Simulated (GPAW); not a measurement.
# AlCr2: which magnetic order is lowest

Wanted: the moments of AlCr2 and the energy of each order that was tried.

Program: GPAW 26.7.0. Level of theory: PBE; plane waves with GPAW's PAW setups, scalar-relativistic. Results are calculated unless marked as measured.

### Step 1. Set-up

It takes space group I4/mmm (No. 139, tetragonal). Conventional cell: a = 2.931 Å, b = 2.931 Å, c = 8.626 Å, α = 90.00°, β = 90.00°, γ = 90.00°. Al has 10 Cr at 2.61 to 2.72 Å nearest. Nearest to Cr lie 4 Cr at 2.36 Å and 5 Al at 2.61 to 2.72 Å. Farther neighbours are not listed.

The cell comes from a database of computed structures and need not be the stable phase.

### Step 2. Start 1: ferro ++

The parallel start comes first: it fits the smallest cell, keeps the most symmetry and shows whether parallel moments form.

File order1.py:

```python
import json
import numpy as np
from ase import Atoms
from ase.parallel import paropen, parprint
from gpaw import GPAW

atoms = Atoms(['Al', 'Cr', 'Cr'],
    cell=[[-1.46538967, 1.46538967, 4.31284226],
         [1.46538967, -1.46538967, 4.31284226],
         [1.46538967, 1.46538967, -4.31284226]],
    scaled_positions=[[0.0, 0.0, 0.0],
         [0.31549273, 0.31549273, 0.0],
         [0.68450727, 0.68450727, 0.0]],
    pbc=True,
    magmoms=[0.0, 2.5, 2.5])
atoms.calc = GPAW(mode={'name': 'pw', 'ecut': 550},
    xc='PBE',
    kpts={'size': (14, 14, 14), 'gamma': True},
    occupations={'name': 'fermi-dirac', 'width': 0.05},
    convergence={'density': 1e-05, 'energy': 1e-05},
    maxiter=200,
    symmetry={'tolerance': 1e-4},
    txt='order1.txt')
e = atoms.get_potential_energy(force_consistent=True)
res = {'free_energy': e, 'energy_sigma0': atoms.get_potential_energy(), 'fermi_energy': atoms.calc.get_fermi_level()}
res['moments'] = atoms.get_magnetic_moments().tolist()
res['total'] = atoms.get_magnetic_moment()
parprint('site moments (muB):', np.round(res['moments'], 3))
parprint(f"total moment: {res['total']:.3f} muB")
parprint(f'free energy: {e:.6f} eV')
atoms.calc.write('order1.gpw')
with paropen('results.json', 'w') as f:
    json.dump(res, f)
```

Launch:

```console
> OMP_NUM_THREADS=1 mpirun -n 4 gpaw python order1.py > order1.log
```

Numbers of over 12 decimals in the logs are rounded to 6 here.

Output:

```text
UserWarning: The angles between your unit-cell vectors are 144.3, 144.3 and 51.3 degrees.  Results may be wrong!  Please Niggli-reduce your unit-cell so that the angles are closer to 90 degrees:

  from ase.build import niggli_reduce
  niggli_reduce(atoms)

UserWarning: The angles between your unit-cell vectors are 144.3, 144.3 and 51.3 degrees.  Results may be wrong!  Please Niggli-reduce your unit-cell so that the angles are closer to 90 degrees:

  from ase.build import niggli_reduce
  niggli_reduce(atoms)

UserWarning: The angles between your unit-cell vectors are 144.3, 144.3 and 51.3 degrees.  Results may be wrong!  Please Niggli-reduce your unit-cell so that the angles are closer to 90 degrees:

  from ase.build import niggli_reduce
  niggli_reduce(atoms)

UserWarning: The angles between your unit-cell vectors are 144.3, 144.3 and 51.3 degrees.  Results may be wrong!  Please Niggli-reduce your unit-cell so that the angles are closer to 90 degrees:

  from ase.build import niggli_reduce
  niggli_reduce(atoms)

site moments (muB): [-0.  0.  0.]
total moment: -0.000 muB
free energy: -22.925626 eV

--- order1.txt ---
Input parameters:
  mode=PW(ecut=550),
  convergence={'density': 1e-05, 'energy': 1e-05},
  kpts=MonkhorstPack(size=(14, 14, 14), gamma=True),
  maxiter=200,
  occupations=Occupations(name='fermi-dirac', width=0.05),
  symmetry=Symmetry(tolerance=0.0001),
  xc=XC(name='PBE')

Diagonalizing LCAO Hamiltonian
Converting LCAO to pw mode

       Cr

       Cr

       Al

Atoms  # Å, Bohr magnetons
|   | symbol |         x |         y |        z |    initial magnetic moments |
|---|--------|-----------|-----------|----------|-----------------------------|
| 0 |     Al |  0.000000 |  0.000000 | 0.000000 | ( 0.0000,  0.0000,  0.0000) |
| 1 |     Cr |  0.000000 | -0.000000 | 2.721341 | ( 0.0000,  0.0000,  2.5000) |
| 2 |     Cr | -0.000000 |  0.000000 | 5.904344 | ( 0.0000,  0.0000,  2.5000) |

Unit cell  # Å
| periodic |         x |         y |         z |  lengths |     angles |
|----------|-----------|-----------|-----------|----------|------------|
|      yes | -1.465390 |  1.465390 |  4.312842 | 4.784908 | 144.332941 |
|      yes |  1.465390 | -1.465390 |  4.312842 | 4.784908 | 144.332941 |
|      yes |  1.465390 |  1.465390 | -4.312842 | 4.784908 |  51.329719 |

Number of symmetries: 16

BZ-sampling:
  Number of BZ points: 2744
  Number of IBZ points: 244

  Monkhorst-Pack size: [14, 14, 14]
  Monkhorst-Pack shift: [0.035714, 0.035714, 0.035714]

K-points  # in reciprocal-cell coordinates
|     |                                coordinates |     weight |
|-----|--------------------------------------------|------------|
|   0 | (  0.00000000,   0.00000000,   0.00000000) | 0.00036443 |
|   1 | (  0.07142857,  -0.07142857,   0.00000000) | 0.00145773 |
|   2 | (  0.07142857,  -0.07142857,   0.07142857) | 0.00145773 |
|   3 | (  0.07142857,   0.00000000,   0.00000000) | 0.00291545 |
|   4 | (  0.07142857,   0.07142857,  -0.07142857) | 0.00072886 |
|   5 | (  0.14285714,  -0.14285714,   0.00000000) | 0.00145773 |
|   6 | (  0.14285714,  -0.14285714,   0.07142857) | 0.00291545 |
|   7 | (  0.14285714,  -0.14285714,   0.14285714) | 0.00145773 |
|   8 | (  0.14285714,  -0.07142857,   0.00000000) | 0.00583090 |
|   9 | (  0.14285714,  -0.07142857,   0.07142857) | 0.00291545 |
| ... |                                            |            |
| 243 | (  0.50000000,   0.50000000,   0.50000000) | 0.00036443 |

Plane wave coefficients: 1105
Cutoff: 550.0 eV

Spin-components: 2 (collinear spins)
Bands:           16
Projectors:      17
Spin-degeneracy: 1
Datatype:        complex128

Parallelization:
  kpt:    4
  domain: 1
  band:   1

Density:
  Valence electrons: 15.0
  Components: 2
  Grid points: [27 27 27]
  Charge: 0.0  # |e|

Potential:
  Grid points: [27 27 27]

species:
  Al:
    name:    Aluminium
    Z:       13.0
    valence: 3
    core:    10
    charge:  0.0  # [|e|]
    compensation charges:
      type: gauss
      rc: 0.34  # [Å]
      lmax: 2
    cutoffs:
      filter: 1.91  # [Å]
      core: 2.36  # [Å]
    projectors
    | kind |    occ | energy [eV] | rcut [Å] |
    |------|--------|-------------|----------|
    |   3s |  2.000 |      -7.753 |    1.085 |
    |   3p |  1.000 |      -2.712 |    1.085 |
    |    s |        |      19.459 |    1.085 |
    |    p |        |      24.499 |    1.085 |
    |    d |        |       0.000 |    1.085 |

    Using partial waves for Al as LCAO basis

  Cr:
    name:    Chromium
    Z:       24.0
    valence: 6
    core:    18
    charge:  0.0  # [|e|]
    compensation charges:
      type: gauss
      rc: 0.35  # [Å]
      lmax: 2
    cutoffs:
      filter: 2.14  # [Å]
      core: 3.04  # [Å]
    projectors
    | kind |    occ | energy [eV] | rcut [Å] |
    |------|--------|-------------|----------|
    |   4s |  1.000 |      -4.007 |    1.164 |
    |   4p |  0.000 |      -0.989 |    1.217 |
    |   3d |  5.000 |      -2.913 |    1.111 |
    |    s |        |      23.205 |    1.164 |
    |    p |        |      26.223 |    1.217 |
    |    d |        |      24.299 |    1.111 |

    Using partial waves for Cr as LCAO basis

Reference energy: -63768.178164  # eV

eigensolver:
  PPCG
  Converge bands: occupied
  niter=2

density mixing:
  MSR1-Mixer
  Pratt-step length: 0.05
  Maximum mixing coefficient: 0.75
  Old densities: 10
  SVD Regularization: 0.005
  Good broyden scale: 1.0
  Trust region scale: 1.0
  Backstep threshold: 4.0
  History deletion threshold: 6.0
  Fourier metric: weight=20.0, sigma=0.015

occupation numbers:
  Fermi-Dirac:
    width: 0.0500  # eV

poisson solver:
  ecut: 4400.0  # eV

xc functional:
  name: PBE with 2 nearest neighbor stencil

convergence criteria:
- Maximum integral of absolute [dens]ity change: 1e-05 electrons / valence electron
- Maximum [total energy] change in last 3 cyles: 1e-05 eV / valence electron
- Maximum integral of absolute [eigenst]ate change: 4e-08 eV^2 / valence electron
maximum number of iterations: 200

SCF iterations
|iter     |      energy | eigst |  dens |  magmom |
|---------|-------------|-------|-------|---------|
|iter:   1|       0s |  -22.480605 | +0.14 |       |  +4.9966|
|iter:   2|       8s |  -22.370515 | -1.46 | -0.50 |  +4.8375|
|iter:   3|      17s |  -22.922565 | -0.41 | -0.53 |  +2.3451|
|iter:   4|      25s |  -22.857966 | -0.85 | -0.82 |  +1.6083|
|iter:   5|      34s |  -22.901121 | -1.37 | -1.06 |  +1.0132|
|iter:   6|      42s |  -22.903675 | -1.77 | -1.26 |  +0.2151|
|iter:   7|      50s |  -22.910104 | -2.70 | -1.74 |  +0.2283|
|iter:   8|      59s |  -22.913406 | -2.99 | -2.06 |  +0.0936|
|iter:   9|      67s |  -22.914072 | -3.65 | -2.50 |  +0.0452|
|iter:  10|      75s |  -22.914269 | -4.17 | -2.92 |  +0.0138|
|iter:  11|      84s |  -22.914292 | -5.01 | -3.35 |  +0.0056|
|iter:  12|      92s |  -22.914295c| -5.66 | -3.72 |  +0.0015|
|iter:  13|     100s |  -22.914296c| -6.22 | -4.23 |  +0.0003|
|iter:  14|     109s |  -22.914296c| -6.85 | -4.75 |  -0.0001|
|iter:  15|     117s |  -22.914296c| -7.36 | -5.35c|  -0.0001|
|iter:  16|     122s |  -22.914296c| -7.61c| -5.52c|  -0.0000|

Converged in 16 steps
Energy contributions relative to reference atoms: (reference = -63768.178164)

Energy contributions:
  Kinetic:         -17.202392
  Coulomb:           9.403846
  Zero:              0.403370
  External:          0.000000
  Xc:              -15.507788
  Entropy:          -0.022661
  Spinorbit:         0.000000
  ----------------------------
  Free energy:     -22.925626
  Extrapolated:    -22.914296

dipole moment: (-9.706184, -9.706184, 13.823763)  # |e|*Ang

Total magnetic moment: (0.000000, 0.000000, -0.000009)

Local magnetic moments
|        x |        y |         z |
|----------|----------|-----------|
| 0.000000 | 0.000000 | -0.000001 |  # Al   0
| 0.000000 | 0.000000 |  0.000002 |  # Cr   1
| 0.000000 | 0.000000 |  0.000002 |  # Cr   2

Fermi level: 9.983
Eigenvalues  # (at kpt = [0.000, 0.000, 0.000])
| band index |      eig [eV] | occ [0-1] |      eig [eV] | occ [0-1] |
|------------|---------------|-----------|---------------|-----------|
|          0 |         0.467 |     1.000 |         0.467 |     1.000 |
|          1 |         6.052 |     1.000 |         6.052 |     1.000 |
|          2 |         6.717 |     1.000 |         6.717 |     1.000 |
|          3 |         7.760 |     1.000 |         7.760 |     1.000 |
|          4 |         9.319 |     1.000 |         9.319 |     1.000 |
|          5 |         9.943 |     0.687 |         9.943 |     0.687 |
|          6 |         9.943 |     0.687 |         9.943 |     0.687 |
|          7 |        10.165 |     0.025 |        10.165 |     0.025 |
|          8 |        10.165 |     0.025 |        10.165 |     0.025 |
|          9 |        10.271 |     0.003 |        10.271 |     0.003 |
|         10 |        12.265 |     0.000 |        12.265 |     0.000 |
|         11 |        12.381 |     0.000 |        12.381 |     0.000 |
|         12 |        13.603 |     0.000 |        13.603 |     0.000 |
|         13 |        18.541 |     0.000 |        18.541 |     0.000 |
|         14 |        19.603 |     0.000 |        19.603 |     0.000 |
|         15 |        19.603 |     0.000 |        19.603 |     0.000 |

No gap
No difference between direct/indirect transitions
```

It took 2.3 min on 4 MPI ranks of Arm Neoverse V1, shared host; peak memory 0.96 GiB; 9.2 min of CPU time.

The program warns that the cell vectors are strongly skewed. A reduced cell would be the safer input.

The spin moment in the augmentation sphere vanishes on all atoms.

Read from the output:

```yaml
final_state: non-magnetic
```

After 16 cycles the seed has died away: no moment is left.

[end of part 1 of 2]

[Logs and program files are shortened in this print: banners, set-up blocks, solver, clock and traceback lines can be left out without a mark of their own.]

[Logs are printed without paths, hosts, clocks, repeated set-up lines and the standing remarks that a program may print on its own settings, such as how far it seeks lower states.]

[Hosts, paths, dates, database ids (printed as entryN), source tags and the programs' standing remarks are cut or masked in the printed files.]

[Where a cell is said to come from a database of computed structures, the database is the Materials Project.]
